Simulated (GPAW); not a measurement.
# A GW run on KI (Fm-3m) in GPAW, with inputs changed

A base run on KI (Fm-3m), then changed inputs.

Program: GPAW 26.7.0. Level of theory: PBE and many-body steps on it, plane waves. Results are calculated unless marked as measured.

Report form: the programs' logs are mostly left out.

### Step 1. The structure

Symmetry: Fm-3m, No. 225, cubic system. The conventional cell has a = 7.066 Å, b = 7.066 Å, c = 7.066 Å, α = 90.00°, β = 90.00°, γ = 90.00°. Nearest to K lie 6 I at 3.53 Å. I has 6 K at 3.53 Å nearest. Farther neighbours and most contacts between anions are not listed.

Coordinates:

```xyz
2
Lattice="0.0000 3.5328 3.5328 3.5328 0.0000 3.5328 3.5328 3.5328 0.0000" Properties=species:S:1:pos:R:3 pbc="T T T"
K     0.0000    0.0000    0.0000
I     3.5328    3.5328    3.5328
```

The cell and positions come from the Crystallography Open Database and are kept as given unless a step says otherwise. Spin-orbit coupling is left out unless a step names it.

### Step 2. Base

This step: GPAW 26.7.0; G0W0 on PBE, plane waves, PAW.

Now the one-shot GW correction: screening in the RPA, then the self-energy of the levels asked for.

run.py

```python
import json
import numpy as np
from gpaw.mpi import world
from gpaw.response.g0w0 import G0W0

gw = G0W0('full.gpw',
    filename='gw',
    kpts=[0],
    bands=(6, 10),
    ecut=48,
    nbands=66,
    integrate_gamma='WS',
    ppa=True)
gw.calculate()
res = {mode: {k: v for k, v in r.items() if k != 'sigma_eskwn'}
       for mode, r in gw.all_results.items()}

if world.rank == 0:
    with open('result.json', 'w') as f:
        json.dump(res, f, default=lambda x: x.tolist())
```

Run with:

```console
> mpirun -n 4 gpaw python run.py
```

Elapsed: 11 s, on 4 MPI ranks of Arm Neoverse V2, shared host; peak memory 1.1 GiB; 43 s of CPU time.

Numbers from this step:

| Item | Value |
| --- | --- |
| G0W0 gap on the points computed | 5.770 eV |
| least direct G0W0 gap on the computed points | 5.770 eV |
| Z at the valence top | 0.8264 |
| Z at the conduction bottom | 0.8623 |
| starting gap on the mesh | 3.977 eV |
| k of the valence top | 0, 0, 0 |
| k of the conduction bottom | 0, 0, 0 |

The gap on the mesh goes from 3.98 eV to 5.77 eV, a correction of +1.79 eV.

### Step 3. Low response cutoff

Changes to run.py since step 2:

```diff
@@ -9,4 +9,4 @@
     bands=(6, 10),
-    ecut=48,
-    nbands=66,
+    ecut=10,
+    nbands=102,
     integrate_gamma='WS',
```

Run with:

```console
> mpirun -n 4 gpaw python run.py
```

It took 14 s on 4 MPI ranks; peak memory 1.2 GiB.

Numbers from this step:

```
G0W0 gap on the points computed              : 5.665 eV
least direct G0W0 gap on the computed points : 5.665 eV
Z at the valence top                         : 0.8565
Z at the conduction bottom                   : 0.8628
starting gap on the mesh                     : 3.977 eV
k of the valence top                         : 0, 0, 0
k of the conduction bottom                   : 0, 0, 0
```

### Step 4. No empty band in the sums

Changes to run.py since step 3:

```diff
@@ -9,4 +9,4 @@
     bands=(6, 10),
-    ecut=10,
-    nbands=102,
+    ecut=64,
+    nbands=8,
     integrate_gamma='WS',
```

Run with:

```console
> mpirun -n 4 gpaw python run.py
```

The job ended after 4.8 s (4 MPI ranks; peak memory 0.97 GiB).

The run ended normally, though the input holds a fault or crude settings.

The fault put into this input: no empty band in the sums.

### Step 5. Side by side

Times are wall times on 4 MPI ranks of Arm Neoverse V2, shared host, good to a factor of about two.

```
                run   mesh  bands  screening cutoff (eV)  DFT gap (eV)  gap on the mesh (eV)  direct (eV)  time
               base  4×4×4     66                     48         3.977                 5.770        5.770  11 s
low response cutoff  4×4×4    102                     10         3.977                 5.665        5.665  14 s
```

### Step 6. What came out

| Quantity | Value |
| --- | --- |
| base | 5.770 eV |
| low response cutoff | 5.665 eV |
| known limits | not at the basis limit; no spin-orbit coupling |

Low response cutoff: −0.106 eV against base (keys changed: ecut_chi and nbands; the shift is their joint effect). Bands and cutoff are finite, so the gap is not at the basis limit. The miss can reach some tenths of an eV and take either sign; the mesh is an error of its own. These stock PAW sets were not made for GW; the filled d or f shell of I lies in the frozen core, which bears on start and correction. In the G0W0 runs levels were corrected at 1 k point alone, so a gap called «on the mesh» is the least over those, and an edge elsewhere would be missed. The many-body steps are scalar-relativistic: spin-orbit coupling is not in them.

[Paths, hosts, dates, memory and timing lines, banners, echoed tables and standing remarks are left out of the program output.]

[Logs are printed without paths, hosts, clocks, repeated set-up lines and the standing remarks that a program may print on its own settings, such as how far it seeks lower states.]

[Runs of the session that timed out or met a known fault of the program may be left out.]

[Hosts, paths, dates, database ids (printed as entryN), source tags and the programs' standing remarks are cut or masked in the printed files.]
